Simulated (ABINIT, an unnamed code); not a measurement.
# BaO (Fm-3m): zone-centre phonons

Aim: the zone-centre modes of BaO (Fm-3m).

Calculated with ABINIT 10.8.3; DFT LDA, scalar-relativistic, plane waves, PseudoDojo norm-conserving pseudopotentials.

Most raw output is cut from this account.

The database entry behind the starting cell differs from later determinations by our own check (0.1 to 0.3 % short, probably kX units), so it need not match the best structure at ambient conditions.

### 1. Set-up

Symmetry: Fm-3m, No. 225, cubic system. Conventional cell: a = 5.429 Å, b = 5.429 Å, c = 5.429 Å, α = 90.00°, β = 90.00°, γ = 90.00°. Ba has 6 O at 2.71 Å nearest. Nearest to O lie 6 Ba at 2.71 Å. Farther neighbours and most contacts between anions are not listed.

Coordinates:

```cif
data_structure
_symmetry_space_group_name_H-M 'Fm-3m'
_symmetry_Int_Tables_number 225
_cell_length_a 5.4292
_cell_length_b 5.4292
_cell_length_c 5.4292
_cell_angle_alpha 90.000
_cell_angle_beta 90.000
_cell_angle_gamma 90.000
_cell_volume 160.03
loop_
_atom_site_label
_atom_site_type_symbol
_atom_site_symmetry_multiplicity
_atom_site_Wyckoff_symbol
_atom_site_fract_x
_atom_site_fract_y
_atom_site_fract_z
_atom_site_occupancy
Ba1 Ba 4 a 0.00000 0.00000 0.00000 1
O1 O 4 b 0.50000 0.00000 0.00000 1
```

### 2. Relaxation

The harmonic expansion needs vanishing forces, and a free crystal bears no stress, so cell and atoms are brought to rest. Stress is more sensitive to the basis than forces are: the last 3 Ha under the cutoff are smoothed with ecutsm, and the cutoff is raised above that of the later runs.

The starting cell comes from a relaxation made beforehand in the unnamed code (LDA, PseudoDojo NC).

The input, relax.abi:

```
# relaxation
ionmov 2
optcell 2
dilatmx 1.08
ntime 40
tolmxf 1.0d-05
tolvrs 1.0d-14
prtwf 0
prtden 0
chksymtnons 0

# basis, mesh and filling
ecut 44.0
ecutsm 3.0
ngkpt 8 8 8
nshiftk 1
shiftk 0.0 0.0 0.0
istwfk *1
occopt 1
nband 8
nstep 100
diemac 9.0
prtebands 0
prtgsr 0
useylm 1

# cell and atoms
acell 3*1.0 Angstrom
rprim 
    0.0 2.714600834 2.714600834
    2.714600834 0.0 2.714600834
    2.714600834 2.714600834 0.0
ntypat 2
znucl 56 8
natom 2
typat 1 2
xred 
    0.0 0.0 0.0
    0.5 0.5 0.5
pp_dirpath "./pseudo"
pseudos "Ba.upf, O.upf"
```

Command:

```bash
$ OMP_NUM_THREADS=1 mpirun -n 2 abinit relax.abi > relax.log
```

Step by step:

| step | energy less that of the first step (eV) | largest force (eV/Å) | volume (Å³) |
| --- | --- | --- | --- |
| 1 | 0.0000 | 0.0000 | 40.01 |
| 2 | -0.0008 | 0.0000 | 40.14 |
| 3 | -0.0018 | 0.0000 | 40.51 |
| 4 | -0.0018 | 0.0000 | 40.52 |

| conventional cell, symmetrised | before | after | change |
| --- | --- | --- | --- |
| a (Å) | 5.429 | 5.452 | +0.4 % |
| b (Å) | 5.429 | 5.452 | +0.4 % |
| c (Å) | 5.429 | 5.452 | +0.4 % |
| volume (Å³/atom) | 20.00 | 20.26 | +1.3 % |

Final coordinates:

```xyz
2
Lattice="0.0000 2.7261 2.7261 2.7261 0.0000 2.7261 2.7261 2.7261 0.0000" Properties=species:S:1:pos:R:3 pbc="T T T"
Ba    0.0000    0.0000    0.0000
O     2.7261    2.7261    2.7261
```

Numbers from this step:

```
volume per atom : 20.26 Å³
pressure        : 1.99e-4 GPa
```

The volume changes by +1.3 % from the cell with which this run began.

### 3. Ground state

First-order wavefunctions inherit every error of the ground state, hence the very tight tolvrs. The mesh is shifted off Γ, since shifted meshes converge sums over the zone faster.

The input, gs.abi:

```
# ground state
tolvrs 1.0d-16
prtden 1
prtwf 1

# basis, mesh and filling
ecut 36.0
ngkpt 6 6 6
nshiftk 4
shiftk 
    0.5 0.5 0.5
    0.5 0.0 0.0
    0.0 0.5 0.0
    0.0 0.0 0.5
istwfk *1
occopt 1
nband 8
nstep 100
diemac 9.0
prtebands 0
prtgsr 0
useylm 1

# cell and atoms
acell 3*1.0 Angstrom
rprim 
    0.0 2.726098674 2.726098674
    2.726098674 0.0 2.726098674
    2.726098674 2.726098674 0.0
ntypat 2
znucl 56 8
natom 2
typat 1 2
xred 
    0.0 0.0 0.0
    0.5 0.5 0.5
pp_dirpath "./pseudo"
pseudos "Ba.upf, O.upf"
```

Command:

```bash
$ OMP_NUM_THREADS=1 mpirun -n 2 abinit gs.abi > gs.log
```

Read from the output:

| Quantity | Value |
| --- | --- |
| pressure | -0.4677 GPa |

The cell stands at -0.47 GPa: the relaxation ran with a smoothed and higher cutoff and on another k mesh.

### 4. Empty bands

Empty bands on the ground state's density check that the gap assumed so far is there in this cell.

The input, gap.abi:

```
# empty bands on the ground state's density
iscf -2
getden_filepath "gso_DEN"
tolwfr 1.0d-12
nbdbuf 2
prtwf 0

# basis, mesh and filling
ecut 36.0
ngkpt 8 8 8
nshiftk 1
shiftk 0.0 0.0 0.0
istwfk *1
occopt 1
nband 12
nstep 100
diemac 9.0
prtebands 0
prtgsr 0
useylm 1

# cell and atoms
acell 3*1.0 Angstrom
rprim 
    0.0 2.726098674 2.726098674
    2.726098674 0.0 2.726098674
    2.726098674 2.726098674 0.0
ntypat 2
znucl 56 8
natom 2
typat 1 2
xred 
    0.0 0.0 0.0
    0.5 0.5 0.5
pp_dirpath "./pseudo"
pseudos "Ba.upf, O.upf"
```

Command:

```bash
$ OMP_NUM_THREADS=1 mpirun -n 2 abinit gap.abi > gap.log
```

Read from the output:

```yaml
gap_on_the_k_mesh: 1.699 eV
```

In this cell the gap on the mesh is 1.7 eV, direct, so fixed occupations hold.

### 5. Linear response at Γ

The derivative of the wavefunctions by k comes first, since the response to a field is built on it; then the field and the displacements that symmetry doesn't supply are solved at q = 0.

It reads the wavefunctions written in step 3.

The input, dfpt_gamma.abi:

```
ndtset 2

# common to the responses
getwfk_filepath "gso_WFK"
kptopt 2
nqpt 1
qpt 0.0 0.0 0.0
asr 0
chneut 0

# d/dk
rfelfd1 2
rfdir1 1 1 1
iscf1 -3
tolwfr1 1.0d-20

# displacements, field
rfphon2 1
rfatpol2 1 2
rfdir2 1 1 1
rfelfd2 3
getddk2 1
tolvrs2 1.0d-10
prtwf2 0

# basis, mesh and filling
ecut 36.0
ngkpt 6 6 6
nshiftk 4
shiftk 
    0.5 0.5 0.5
    0.5 0.0 0.0
    0.0 0.5 0.0
    0.0 0.0 0.5
istwfk *1
occopt 1
nband 8
nstep 100
diemac 9.0
prtebands 0
prtgsr 0
useylm 1

# cell and atoms
acell 3*1.0 Angstrom
rprim 
    0.0 2.726098674 2.726098674
    2.726098674 0.0 2.726098674
    2.726098674 2.726098674 0.0
ntypat 2
znucl 56 8
natom 2
typat 1 2
xred 
    0.0 0.0 0.0
    0.5 0.5 0.5
pp_dirpath "./pseudo"
pseudos "Ba.upf, O.upf"
```

Command:

```bash
$ OMP_NUM_THREADS=1 mpirun -n 2 abinit dfpt_gamma.abi > dfpt_gamma.log
```

This step gave:

| Property | Result |
| --- | --- |
| miss of the charge sum rule | 8.18e-4 e |
| largest acoustic frequency at the zone centre before the sum rule | 1.94 cm⁻¹ |
| highest optical zone-centre mode (no LO-TO term) | 98.25 cm⁻¹ |
| lowest optical zone-centre mode | 98.25 cm⁻¹ |
| mean high-frequency dielectric constant | 4.324 |
| largest Born charge in size (third of the trace) | 2.796 e |

Born charge (rows field, columns displacement), before the sum rule (e), principal values of the symmetric part by kind of site:

| atom | atoms with these values | low | middle | high | mean |
| --- | --- | --- | --- | --- | --- |
| Ba1 | 1 | 2.80 | 2.80 | 2.80 | 2.80 |
| O2 | 1 | -2.80 | -2.80 | -2.80 | -2.80 |

In full for Ba1:

```
2.80 0.00 0.00
0.00 2.80 0.00
0.00 0.00 2.80
```

High-frequency dielectric tensor:

```
4.32 0.00 0.00
0.00 4.32 0.00
0.00 0.00 4.32
```

The acoustic modes at Γ come out as far as 1.9 cm⁻¹ from zero, where they should vanish, a small numerical error; the Born charges miss their sum rule by 8.2e-4 e, which is good.

### 6. Zone-centre analysis

anaddb reads the merged derivatives, imposes the acoustic sum rule and charge neutrality, and adds the LO-TO term along chosen directions.

The input, anaddb.abi:

```
ddb_filepath "gamma_DDB"
output_file "anaddb.abo"
outdata_prefix "anaddb"
asr 1
chneut 1
enunit 2
eivec 1
nph1l 1
qph1l 0.0 0.0 0.0 1.0
dieflag 1
nph2l 3
qph2l 
    1.0 0.0 0.0 0.0
    0.0 0.0 1.0 0.0
    1.0 1.0 1.0 0.0
```

The input, mrgddb.in:

```
gamma_DDB
merged
2
dfpt_gammao_DS2_DDB
gso_DDB
```

Command:

```bash
$ mrgddb < mrgddb.in > mrgddb.log
$ OMP_NUM_THREADS=1 anaddb anaddb.abi > anaddb.log
```

This step gave:

```
highest optical zone-centre mode (no LO-TO term) : 98.08 cm⁻¹
lowest optical zone-centre mode                  : 98.08 cm⁻¹
mean static dielectric constant                  : 73.18
highest mode moved by the LO-TO term             : 403.5 cm⁻¹
```

No LO-TO term; unit eigenvectors of the mass-weighted matrix, from anaddb's displacements. Modes at Γ, with each element's share of the kinetic energy:

| mode | frequency (cm⁻¹) | symmetry | Ba % | O % |
| --- | --- | --- | --- | --- |
| 1 | 0.0 | acoustic | 90 | 10 |
| 2 | 0.0 | acoustic | 90 | 10 |
| 3 | 0.0 | acoustic | 90 | 10 |
| 4 | 98.1 | T1u | 10 | 90 |
| 5 | 98.1 | T1u | 10 | 90 |
| 6 | 98.1 | T1u | 10 | 90 |

Displacements in mode 4 (98.1 cm⁻¹), the largest set to 1:
```
Ba1  0.00  0.00 -0.12
O2   0.00  0.00  1.00
```

Trace of the oscillator strength, degenerate modes summed. Infrared lines, with heights relative to the strongest:

| position (cm⁻¹) | lines merged | IR intensity, relative |
| --- | --- | --- |
| 98 | 3 | 100 |

Static dielectric tensor (ions relaxed, fixed cell):

```
73.18  0.00  0.00
 0.00 73.18  0.00
 0.00  0.00 73.18
```

The rule moves no optical mode by more than 0.2 cm⁻¹.

### 7. The same in the unnamed code

The same cell goes through another code at the same cutoff. The files are of one family, but the unnamed code's library holds files of its own making for some heavy elements, so those for Ba may differ. Its k mesh is centred on Γ.

This step: DFT LDA, scalar-relativistic, plane waves, norm-conserving pseudopotentials of its library (PseudoDojo's, some remade) (unnamed code).

The input, input.yaml:

```yaml
crystal:
  lattice:
    - [0.0, 2.7260986741, 2.7260986741]
    - [2.7260986741, 0.0, 2.7260986741]
    - [2.7260986741, 2.7260986741, 0.0]
  atoms:
    - { symbol: Ba, position: [0.0, 0.0, 0.0] }
    - { symbol: O, position: [0.5, 0.5, 0.5] }
kpoints:
  mp_grid: { grid: [8, 8, 8] }
hamiltonian:
  xc: lda
  pseudopotentials: { kind: nc, accuracy: standard }
scf:
  occupations: { method: fixed }
output:
  eigenvalues: true
basis:
  ecutwfc: 979.61
phonons:
  method: dfpt
  dielectric: true
  rigid_motions: translations
```

Command:

```bash
$ dft run input.yaml --threads 2 --pin off --max-ram 4096MiB --backend cpu --events-out ev --progress --plain --runs-dir out
```

Run time: 21 s. Hardware: 2 threads; peak memory 0.66 GiB.

Numbers from this step:

```yaml
gap_on_the_k_mesh: 1.739 eV
sum_rule_residual_before_enforcement: 1.91e-4 eV/Å²
miss_of_the_charge_sum_rule: 8.43e-6 e
highest_optical_zone_centre_mode_no_lo_to_term: 77.3 cm⁻¹
lowest_optical_zone_centre_mode: 77.3 cm⁻¹
mean_high_frequency_dielectric_constant: 4.259
largest_born_charge_in_size_third_of_the_trace: 2.785 e
mean_static_dielectric_constant: 114.3
highest_mode_moved_by_the_lo_to_term: 400.4 cm⁻¹
```

Transverse modes. Lines of the infrared spectrum (strongest = 100):

| position (cm⁻¹) | label | IR intensity ((D/Å)²/amu), degenerate modes summed, relative |
| --- | --- | --- |
| 77 | T1u | 100 |

### 8. The two compared: ABINIT PseudoDojo and the unnamed code, library NC

Numbers from this step:

| Quantity | Value |
| --- | --- |
| root-mean-square difference | 20.8 cm⁻¹ |
| largest difference | 20.8 cm⁻¹ |

Optical modes, paired by symmetry label. Frequencies side by side, by row:

| q (reciprocal lattice) | mode | ABINIT PseudoDojo (cm⁻¹) | unnamed code, library NC (cm⁻¹) |
| --- | --- | --- | --- |
| 0 0 0 | 4 | 98.1 | 77.3 |
| 0 0 0 | 5 | 98.1 | 77.3 |
| 0 0 0 | 6 | 98.1 | 77.3 |

The two runs side by side. Further quantities:

| quantity | ABINIT PseudoDojo | unnamed code, library NC |
| --- | --- | --- |
| mean ε∞ | 4.324 | 4.259 |
| largest Born charge in size (e; the first before, the second after the charge sum rule) | 2.796 | 2.785 |
| summed IR intensity ((D/Å)²/amu) | 37.75 | 37.47 |

At the zone centre the largest difference (acoustic modes at Γ apart) is 21 % of the highest mode.

### 9. Results

```json
{"space group after relaxation": "Fm-3m", "volume per atom": "20.3 Å³", "highest optical zone-centre mode (no LO-TO term)": "98.1 cm⁻¹", "highest mode moved by the LO-TO term": "403.5 cm⁻¹", "mean high-frequency dielectric constant": "4.32", "largest Born charge in size (third of the trace)": "2.80 e", "mean static dielectric constant": "73.2", "imaginary optical modes at the zone centre (no q mesh in this session)": "none", "largest difference from the unnamed code, library NC": "20.8 cm⁻¹"}
```

**Reading.** At the LDA level the optical modes of BaO (Fm-3m) at the zone centre (no LO-TO term) lie at 98 cm⁻¹. On other potentials, and in a cell that was not relaxed for them, the second run differs strongly on some modes. The base run prints -0.47 GPa, mostly the error of a finite basis; the relaxation, with a smoothed and higher cutoff, had brought the cell to rest. Along the directions run, the highest mode that the macroscopic field moves lies at 403 cm⁻¹. Lattice motion raises the mean dielectric constant from 4.324 to 73.18. The Born charge of Ba is 2.796 e against a formal charge of +2: displacements drive charge along the bonds, a mark of mixed ionic and covalent bonding and of large LO-TO splittings. The Lyddane-Sachs-Teller relation holds: (ωLO/ωTO)² is 16.92 and ε₀/ε∞ is 16.92. ABINIT PseudoDojo and the unnamed code, library NC differ by 20.8 cm⁻¹ in the root mean square and by 20.8 cm⁻¹ at most, 21.2 % of the highest mode compared (acoustic modes at Γ left out); the two use different potentials, and the cell was not relaxed for the second set. These are harmonic frequencies at zero temperature: anharmonic shifts and linewidths and thermal expansion are left out. Spin-orbit coupling is left out, which can matter for the heavy elements here. The published file for Ba has no f projectors, which tends to make oxide cells too large. The unnamed code warns that the cutoff lies 14 % under the one recommended for these files; agreement at one cutoff is not convergence. The total energies of the two programs lie far apart, so at least one potential file in the unnamed code's library differs from the published one read by the first program.

[Host names and launcher messages were left out of these logs when they were recorded.]

[Logs are printed without paths, hosts, clocks, repeated set-up lines and the standing remarks that a program may print on its own settings, such as how far it seeks lower states.]

[Hosts, paths, dates, database ids (printed as entryN), source tags and the programs' standing remarks are cut or masked in the printed files.]
